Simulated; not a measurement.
# Effective band structure of PrPdSb, part 2 of 2

Wanted: the spectral function A(k,E) of PrPdSb along the parent's path. Spin–orbit coupling is left out of the bands unless a step names it.

DFT, LDA+U, plane-wave PAW, default files, scalar-relativistic.

So far: The starting structure; Unfolding onto the small cell.

In doubt: a part-filled 4f shell, where there is one, can sit in one of many states, so energies may not be the lowest and differences between runs may mislead; derivatives with an open 4f shell can jump between states, which bears on forces and vibrations.

**2. Unfolding onto the small cell (continued)**

Peaks of A(k,E) at the labelled points: for each region the eleven nearest the zero at most, each over 6 % of that point's highest, and the highest may be left out; weight and spread sum the levels within three half widths or 0.3 eV, so near peaks share levels. Peaks of the spectral function, the first 40 of 44 rows:

| point | weight on | E (eV) | A (1/eV) | weight near the peak | rms spread of levels (eV) |
| --- | --- | --- | --- | --- | --- |
| Γ | total | -2.3 | 3.339 | 0.942 | 0.042 |
| Γ | total | -0.82 | 9.646 | 4.131 | 0.073 |
| Γ | total | -0.7 | 10.98 | 4.131 | 0.073 |
| Γ | total | -0.4 | 4.1 | 2.27 | 0.13 |
| Γ | total | -0.06 | 4.124 | 1.672 | 0.132 |
| Γ | total | 0.2 | 3.975 | 1.672 | 0.132 |
| M | total | -3.62 | 8.76 | 2.814 | 0.095 |
| M | total | -3.4 | 6.272 | 3.922 | 0.146 |
| M | total | -3.3 | 6.68 | 3.078 | 0.142 |
| M | total | -3.06 | 6.958 | 4.608 | 0.181 |
| M | total | -2.86 | 9.461 | 4.178 | 0.126 |
| M | total | -2.48 | 5.537 | 2.401 | 0.142 |
| M | total | -1.16 | 7.502 | 2.783 | 0.097 |
| M | total | 0 | 7.261 | 3.154 | 0.089 |
| M | total | 0.16 | 7.545 | 3.154 | 0.089 |
| K | total | -4.64 | 9.271 | 3.823 | 0.082 |
| K | total | -4.02 | 6.229 | 2.799 | 0.163 |
| K | total | -3.7 | 8.13 | 1.849 | 0.014 |
| K | total | -3.3 | 8.493 | 2.89 | 0.064 |
| K | total | -2.7 | 14.91 | 5.318 | 0.062 |
| K | total | -1.3 | 2.919 | 0.858 | 0.039 |
| K | total | 0.96 | 8.416 | 5.381 | 0.126 |
| A | total | -2.78 | 8 | 1.893 | 0.001 |
| A | total | -2.3 | 3.655 | 1.058 | 0.042 |
| A | total | -0.68 | 2.572 | 1.156 | 0.157 |
| A | total | -0.4 | 1.568 | 0.73 | 0.132 |
| A | total | -0.06 | 1.064 | 0.328 | 0.132 |
| A | total | 0.2 | 1.182 | 0.328 | 0.132 |
| A | total | 0.72 | 7.649 | 2.703 | 0.141 |
| A | total | 1.12 | 15.83 | 6.47 | 0.091 |
| L | total | -2.86 | 10.57 | 4.822 | 0.154 |
| L | total | -2.52 | 9.446 | 3.599 | 0.114 |
| L | total | -1.32 | 5.584 | 3.217 | 0.148 |
| L | total | -1.04 | 6.876 | 2.497 | 0.12 |
| L | total | 0 | 2.084 | 0.846 | 0.088 |
| L | total | 0.16 | 2.189 | 0.846 | 0.088 |
| L | total | 1.06 | 5.939 | 3.005 | 0.107 |
| H | total | -4.66 | 11.73 | 4.177 | 0.091 |
| H | total | -3.7 | 8.948 | 2.151 | 0.014 |
| H | total | -3.24 | 9.331 | 3.11 | 0.061 |

The DOS has structure finer than the step of the table below, so its rows give means over 2 eV, whole bins alone (the curve runs from -30.0 to 0.825 eV). Peaks (eV: height): total -28.6: 200, -19.1: 27.5; Pd 4d -3.6: 7.68, -2.9: 16.6, -2.7: 10.6; Sb 5p -4.7: 3.36, -3.9: 3.05, -0.9: 3.93; Pr 5d -9.7: 1.86, -2.6: 1.60, -0.9: 2.42, 0.3: 4.43; Pr 4f -4.9: 12.7, -4.7: 11.7.

* holds the states left over by the projection beside any projected weight of its own, shared among the starred shells. Table of DOS by E, zero at the Fermi level; means over each step; 7 of 12 lines; values in states/eV/cell:

| E (eV) | total | Pd 4d | Sb 5p | Pr 5d | Pr 4f | Sb 5s | Pr 6s |
| --- | --- | --- | --- | --- | --- | --- | --- |
| -28 | 10.00 | 0.00515 | 1.4e-4 | 0.00614 | 7.3e-4 | 4.6e-5 | 0.00108 |
| -26 | 0 | 0 | 0 | 0 | 0 | 0 | 0 |
| -24 | 0 | 0 | 0 | 0 | 0 | 0 | 0 |
| -22 | 0 | 0 | 0 | 0 | 0 | 0 | 0 |
| -20 | 2.27 | 0.00493 | 0.0237 | 0.00810 | 4.7e-4 | 0.00640 | 0.00462 |
| -18 | 3.73 | 0.00947 | 0.0362 | 0.0119 | 6.3e-4 | 0.00884 | 0.00629 |
| -16 | 0 | 0 | 0 | 0 | 0 | 0 | 0 |
| -14 | 0 | 0 | 0 | 0 | 0 | 0 | 0 |
| -12 | 0 | 0 | 0 | 0 | 0 | 0 | 0 |
| -10 | 2.00 | 0.125 | 0.0116 | 0.272 | 0.0115 | 1.35 | 0.178 |
| -8 | 0 | 0 | 0 | 0 | 0 | 0 | 0 |
| -6 | 0.291 | 0.0442 | 0.104 | 0.0470 | 0.0586 | 0.00227 | 0.0269 |
| -4 | 9.34 | 4.55 | 1.77 | 0.708 | 1.94 | 0.0267 | 0.212 |
| -2 | 6.93 | 4.23 | 1.24 | 1.06 | 0.0569 | 0.0903 | 0.0874 |

Sums over each group's atoms; a table of it gives point samples, which can step over narrow peaks. DOS of the group against E, zero at the Fermi level; 7 of 9 lines; values in states/eV:

| E (eV) | Pd5: Pd 4d | Sb3: Sb 5p | Pr1: Pr 5d | Pr1: Pr 4f | Sb3: Sb 5s | Pr1: Pr 6s | Pd5: Pd 5s |
| --- | --- | --- | --- | --- | --- | --- | --- |
| -20 | 0 | 0 | 0 | 0 | 0 | 0 | 0 |
| -19 | 0.0279 | 0.0946 | 0.0325 | 0.00177 | 0.0187 | 0.0161 | 8.4e-4 |
| -18 | 0 | 0 | 0 | 0 | 0 | 0 | 0 |
| -17 | 0 | 0 | 0 | 0 | 0 | 0 | 0 |
| -16 | 0 | 0 | 0 | 0 | 0 | 0 | 0 |
| -15 | 0 | 0 | 0 | 0 | 0 | 0 | 0 |
| -14 | 0 | 0 | 0 | 0 | 0 | 0 | 0 |
| -13 | 0 | 0 | 0 | 0 | 0 | 0 | 0 |
| -12 | 0 | 0 | 0 | 0 | 0 | 0 | 0 |
| -11 | 0 | 0 | 0 | 0 | 0 | 0 | 0 |
| -10 | 0.0831 | 0.0177 | 0.113 | 0.00930 | 1.19 | 0.424 | 0.0154 |
| -9 | 0 | 0 | 0 | 0 | 0 | 0 | 0 |
| -8 | 0 | 0 | 0 | 0 | 0 | 0 | 0 |
| -7 | 0 | 0 | 0 | 0 | 0 | 0 | 0 |
| -6 | 0 | 0 | 0 | 0 | 0 | 0 | 0 |
| -5 | 0.808 | 1.39 | 0.544 | 4.84 | 0.0324 | 0.331 | 0.0490 |
| -4 | 4.64 | 2.31 | 0.891 | 0.0834 | 0.0207 | 0.338 | 0.00184 |
| -3 | 13.7 | 0.301 | 1.06 | 0.0683 | 0.0904 | 0.187 | 0.0111 |
| -2 | 1.93 | 1.37 | 0.968 | 0.0399 | 0.0946 | 0.0848 | 0.00691 |
| -1 | 2.29 | 3.19 | 1.98 | 0.118 | 0.0347 | 0.0492 | 0.00456 |
| 0 | 0.262 | 0.202 | 1.38 | 0.0423 | 0.0170 | 0.0415 | 0.00129 |

Simulated valence spectra by photon energy, shown to 13 eV, since a deeper line would dwarf them at some energies; the 100 % can be that line's tail at the edge; this run's widths, added to any smearing of the DOS itself: Gaussian 0.15 eV, Lorentzian 0.1 eV plus 0.05 an eV of depth. Intensity against binding energy, zero at the Fermi level; values in % of the maximum within 13 eV:

| binding energy (eV) | 21.2 eV | 40.8 eV | 1486.7 eV | 5414.7 eV |
| --- | --- | --- | --- | --- |
| -1 | 0.664 | 0.531 | 0.793 | 1.13 |
| 0 | 3.83 | 2.09 | 3.01 | 4.45 |
| 1 | 39.2 | 22.1 | 30.9 | 50.4 |
| 2 | 31.1 | 23.1 | 27.5 | 37.7 |
| 3 | 96.5 | 96.3 | 96.4 | 96.3 |
| 4 | 46.6 | 40.4 | 46.2 | 57.1 |
| 5 | 22.2 | 21.6 | 35.8 | 32.4 |
| 6 | 1.98 | 1.83 | 2.88 | 3.57 |
| 7 | 0.874 | 0.791 | 1.48 | 2.49 |
| 8 | 0.673 | 0.552 | 1.39 | 3.35 |
| 9 | 1.68 | 1.01 | 3.68 | 12.9 |
| 10 | 3.58 | 1.96 | 8.33 | 32.3 |
| 11 | 0.510 | 0.386 | 1.64 | 5.15 |
| 12 | - | 0.245 | 1.15 | 3.11 |

Maxima picked by a test of local sharpness, so broad peaks and shoulders can be missing; peaks within 0.45 eV of a curve's cut are left out. Valence peaks, by row:

| photon energy (eV) | binding energy (eV) | height (% of the maximum within 13 eV) | main shell | its share (%) |
| --- | --- | --- | --- | --- |
| 21.2 | 9.65 | 6.498 | Pr 5d | 64.97 |
| 21.2 | 4.65 | 38.98 | Pd 4d | 51.23 |
| 21.2 | 3.6 | 58.46 | Pd 4d | 81.27 |
| 21.2 | 2.95 | 100 | Pd 4d | 90.17 |
| 21.2 | 0.95 | 40.46 | Pd 4d | 43.64 |
| 40.8 | 18.8 | 9.369 | Pr 5p | 97.93 |
| 40.8 | 4.7 | 37.72 | Pd 4d | 54.5 |
| 40.8 | 3.55 | 54.04 | Pd 4d | 96.25 |
| 40.8 | 2.95 | 100 | Pd 4d | 98.17 |
| 40.8 | 0.95 | 22.73 | Pd 4d | 84.55 |
| 1487 | 28.55 | 188 | Sb 4d | 99.87 |
| 1487 | 18.8 | 43.38 | Pr 5p | 96.34 |
| 1487 | 9.65 | 13.41 | Sb 5s | 66.4 |
| 1487 | 4.75 | 59.36 | Pr 4f | 55.75 |
| 1487 | 3.6 | 58.1 | Pd 4d | 85.36 |
| 1487 | 2.95 | 100 | Pd 4d | 94.12 |
| 1487 | 0.95 | 31.82 | Pd 4d | 57.91 |
| 5415 | 28.55 | 214.4 | Sb 4d | 99.62 |
| 5415 | 18.8 | 174 | Pr 5p | 98.62 |
| 5415 | 9.65 | 51.79 | Sb 5s | 87.13 |
| 5415 | 4.65 | 54.38 | Sb 5p | 36.66 |
| 5415 | 3.65 | 67.67 | Pd 4d | 66.57 |
| 5415 | 2.95 | 100 | Pd 4d | 87.25 |
| 5415 | 0.95 | 52.01 | Sb 5p | 49.05 |

Shapes are the site's partial DOS without matrix elements, which overweights lines from ligand s bands. The intensity, Pd L-beta2 by emission energy less the core level's binding energy, zero at the Fermi level; read off at these points:

emission energy less the core level's binding energy (eV), intensity, Pd L-beta2 (% of the unpolarised maximum) and a bar:
```
      -29        0.4 
      -28        0.4 
      -27        0.4 
      -26        0.4 
      -25        0.4 
      -24        0.5 
      -23        0.5 
      -22        0.6 
      -21        0.7 
      -20        0.8 
      -19        1.0 
      -18        1.1 
      -17        1.2 
      -16        1.3 
      -15        1.5 
      -14        1.8 
      -13        2.3 #
      -12        2.9 #
      -11        4.1 #
      -10        5.7 ##
       -9        7.1 ##
       -8        9.1 ###
       -7       13.9 ####
       -6       24.6 #######
       -5       47.7 ##############
       -4       81.2 ########################
       -3       99.9 ##############################
       -2       76.2 #######################
       -1       45.7 ##############
        0       24.9 #######
        1       13.6 ####
```

Shapes are the site's partial DOS without matrix elements, which overweights lines from ligand s bands. Emission peaks, by row:

| line | energy (eV) | height (%) |
| --- | --- | --- |
| Pd L-beta2 | -3.05 | 100 |

Recipe: projected DOS times atomic cross section and asymmetry factor (linear light, 54.7° from the polarisation), occupied states only, Fermi edge at 300 K, a Lorentzian width of 0.1 eV growing by 0.05 eV per eV of binding energy, and a resolution of 0.15 eV. Curves are cut 10 eV under the photon energy, above any shell that the free atom's threshold puts out of reach, or at the lower edge of the window: 11.2 eV at 21.2 eV, 27.6 eV at 40.8 eV, 30 eV at 1486.7 eV and 30 eV at 5414.7 eV. A star in tables and legends marks shells that hold the states left over by the projection (0.6 % of the filled ones), a stand-in for orbitals that the files don't project on. Matrix elements of the solid and inelastic losses aren't modelled, nor non-dipole terms, which matter above 3 keV.

How the area divides among the shells (%):

| shell | 21.2 eV | 40.8 eV | 1486.7 eV | 5414.7 eV |
| --- | --- | --- | --- | --- |
| Pr 5p | 0.0 | 9.8 | 13.4 | 34.3 |
| Pr 5d | 18.2 | 3.0 | 2.0 | 1.9 |
| Pr 4f | 2.7 | 6.0 | 3.6 | 0.7 |
| Sb 5s | 0.1 | 0.2 | 1.6 | 5.1 |
| Sb 5p | 9.7 | 1.2 | 2.8 | 6.0 |
| Sb 4d | 0.0 | 0.0 | 53.6 | 38.1 |
| Pd 4d | 69.2 | 79.8 | 22.9 | 13.3 |

Cross sections used, in Mb an electron:

| shell | 21.2 eV | 40.8 eV | 1486.7 eV | 5414.7 eV |
| --- | --- | --- | --- | --- |
| Pr 5p | - | 0.61 | 0.0016 | 1.1e-4 |
| Pr 5d | 2.7 | 0.42 | 5.3e-4 | 1.4e-5 |
| Pr 4f | 0.48 | 1.0 | 0.0012 | 6.7e-6 |
| Sb 5s | 0.016 | 0.051 | 7.3e-4 | 6.4e-5 |
| Sb 5p | 0.97 | 0.11 | 5.0e-4 | 3.0e-5 |
| Sb 4d | - | - | 0.0043 | 8.5e-5 |
| Pd 4d | 2.7 | 3.1 | 0.0016 | 2.7e-5 |

At this lattice the functional leaves a pressure of -5.7 GPa, which narrows the bands against the functional's own equilibrium. At the Fermi level the DOS is 1.39 states/eV a cell, and on the broadened curves Pr 5d holds 63 % of the total there.

**3. Another try**

In this try the input is made faulty on purpose, to show what that does.

This step: DFT, LDA+U, plane-wave PAW, default files, scalar-relativistic; changed: scf.NELM = 400, scf.max_iter = 100.

Input file input.yaml:

```yaml
crystal:
  lattice:
    - [4.5976459651, 0.0, 0.0]
    - [-2.2988229825, 3.9816782034, 0.0]
    - [0.0, 0.0, 8.15274054]
  atoms:
    - { symbol: Pr, position: [0.0, 0.0, 0.0], spin: 2.0 }
    - { symbol: Pr, position: [0.0, 0.0, 0.5], spin: 2.0 }
    - { symbol: Sb, position: [0.6666666667, 0.3333333333, 0.25] }
    - { symbol: Sb, position: [0.3333333333, 0.6666666667, 0.75] }
    - { symbol: Pd, position: [0.6666666667, 0.3333333333, 0.75] }
    - { symbol: Pd, position: [0.3333333333, 0.6666666667, 0.25] }
magnetization:
  spin_polarized: true
kpoints:
  mp_grid: { grid: [12, 12, 4] }
scf:
  occupations: { method: fermi_dirac, width: 0.05 }
  n_extra_bands: 10
  NELM: 400
  max_iter: 100
hamiltonian:
  xc: lda
  pseudopotentials: { kind: paw }
  hubbard: [{ species: Pr, l: f, u_eff: 6 }]
output:
  forces: true
  stress: true
  eigenstates:
    kpoints:
      - [0.0, 0.0, 0.0]
      - [0.125, 0.0, 0.0]
      - [0.25, 0.0, 0.0]
      - [0.375, 0.0, 0.0]
      - [0.5, 0.0, 0.0]
      - [0.4166665, 0.1666665, 0.0]
      - [0.333333, 0.333333, 0.0]
      - [0.24999975, 0.24999975, 0.0]
      - [0.1666665, 0.1666665, 0.0]
      - [0.08333325, 0.08333325, 0.0]
      - [0.0, 0.0, 0.25]
      - [0.0, 0.0, 0.5]
      - [0.0, 0.0, -0.25]
    e_range: [-9.0, 4.0]
    unfold: { supercell_matrix: [[1, 0, 0], [0, 1, 0], [0, 0, 2]] }
```

Started as:

```
dft run input.yaml --threads 4 --pin off --max-ram 10240MiB --backend cpu --events-out ev --progress --plain --runs-dir out
```

Numbers of over 12 decimals in the logs are rounded to 6 here.

Output:

```text
Error: YAML parse error: error: line 20 column 3: unknown field `NELM`, expected one of max_iter, algorithm, n_extra_bands, self_checks, convergence, lower_state_search, omitted_lower_state_checks, lower_solution_reach, mixing, occupations, eigensolver, initial_density, exx
  --> <input>:20:3
   |
18 |   occupations: { method: fermi_dirac, width: 0.05 }
19 |   n_extra_bands: 10
20 |   NELM: 400
   |   ^ unknown field `NELM`, expected one of max_iter, algorithm, n_extra_bands, self_checks, convergence, lower_state_search, omitted_lower_state_checks, lower_solution_reach, mixing, occupations, eigensolver, initial_density, exx
21 |   max_iter: 100
22 | hamiltonian:
   |
```

Wall time 0.03 s (4 threads of Intel Xeon Platinum 8259CL at 2.50GHz (Skylake/Cascade Lake), shared host); peak memory 0.03 GiB.

The run ended with an error.

The program's message: “Error: YAML parse error: error: line 20 column 3: unknown field `NELM`, expected one of max_iter, algorithm, n_extra_bands, self_checks, convergence, lower_state_search, omitted_lower_state_checks, lo …”

The change that led to it: scf.NELM = 400 and scf.max_iter = 100.

**4. Results**

- least gap of the main run, on its meshes and path: under 0.05 eV or none
- weight of the stored levels near the edges (6 eV each way at most) held by levels of under half a state: 26 %, in 11.1 levels a point
- strongest listed peak within 13 eV of the zero, at 1486.7 eV: 3.0 eV binding, mostly Pd 4d
- strongest listed peak within 13 eV of the zero, at 21.2 eV: 3.0 eV binding, mostly Pd 4d
- Pr 4f centre of the filled part: -4.67 eV (2.1 states an atom)

In PrPdSb, 29 % of the unfolded weight of the stored levels near the edges (6 eV each way at most) lies in levels of weight 0.8 or more, which follow one band of the small cell, and 26 % in levels under 0.5 (counting the strongest levels, 40 or so a point); close or degenerate levels can share a band's weight without a visible splitting, and the cell has no clear gap on its mesh. At 21.2 eV the valence spectrum has its highest listed peaks within 10.8 eV at 0.9 eV (mixed, Pd 4d leading), 3.0 eV (Pd 4d), 3.6 eV (Pd 4d) and 4.7 eV (Pd 4d). At 1486.7 eV the valence spectrum has its highest listed peaks within 13 eV at 0.9 eV (Pd 4d), 3.0 eV (Pd 4d), 3.6 eV (Pd 4d) and 4.8 eV (Pr 4f), and the deeper Sb 4d line at 28.6 eV is higher still (without the spin–orbit splitting that a measurement shows). The shell named is the one with most of the intensity, cross sections included, not always the one with most states there. The state is magnetic, reached from one typed start; no other magnetic start was tried. The structure comes from a computed Materials Project entry, not from a measurement. Band theory can't give the multiplets or the screened and unscreened peaks that open f shells show in photoemission, so the f part is a rough guide. Spin–orbit coupling is left out, which matters for the heavy atoms here. The small cell is a construct: the lattice that results if the sites told apart by the superstructure are taken as alike. No such crystal need exist. Point labels of the unfolded spectra are those of the small cell's ideal zone; band tables of other cells use their own zones, and a strained cell shifts the points a little. In an ordered cell, fractional weights come from the new period, which folds the small cell's bands onto each other and mixes them.

[Logs are printed without paths, hosts, clocks, repeated set-up lines and the standing remarks that a program may print on its own settings, such as how far it seeks lower states.]

[Hosts, paths, dates, database ids (printed as entryN), source tags and the programs' standing remarks are cut or masked in the printed files.]

[Maps of the electrostatic potential energy from the program leave out the sawtooth potential of an applied field or a dipole correction, so their vacuum need not be flat; work functions include it.]
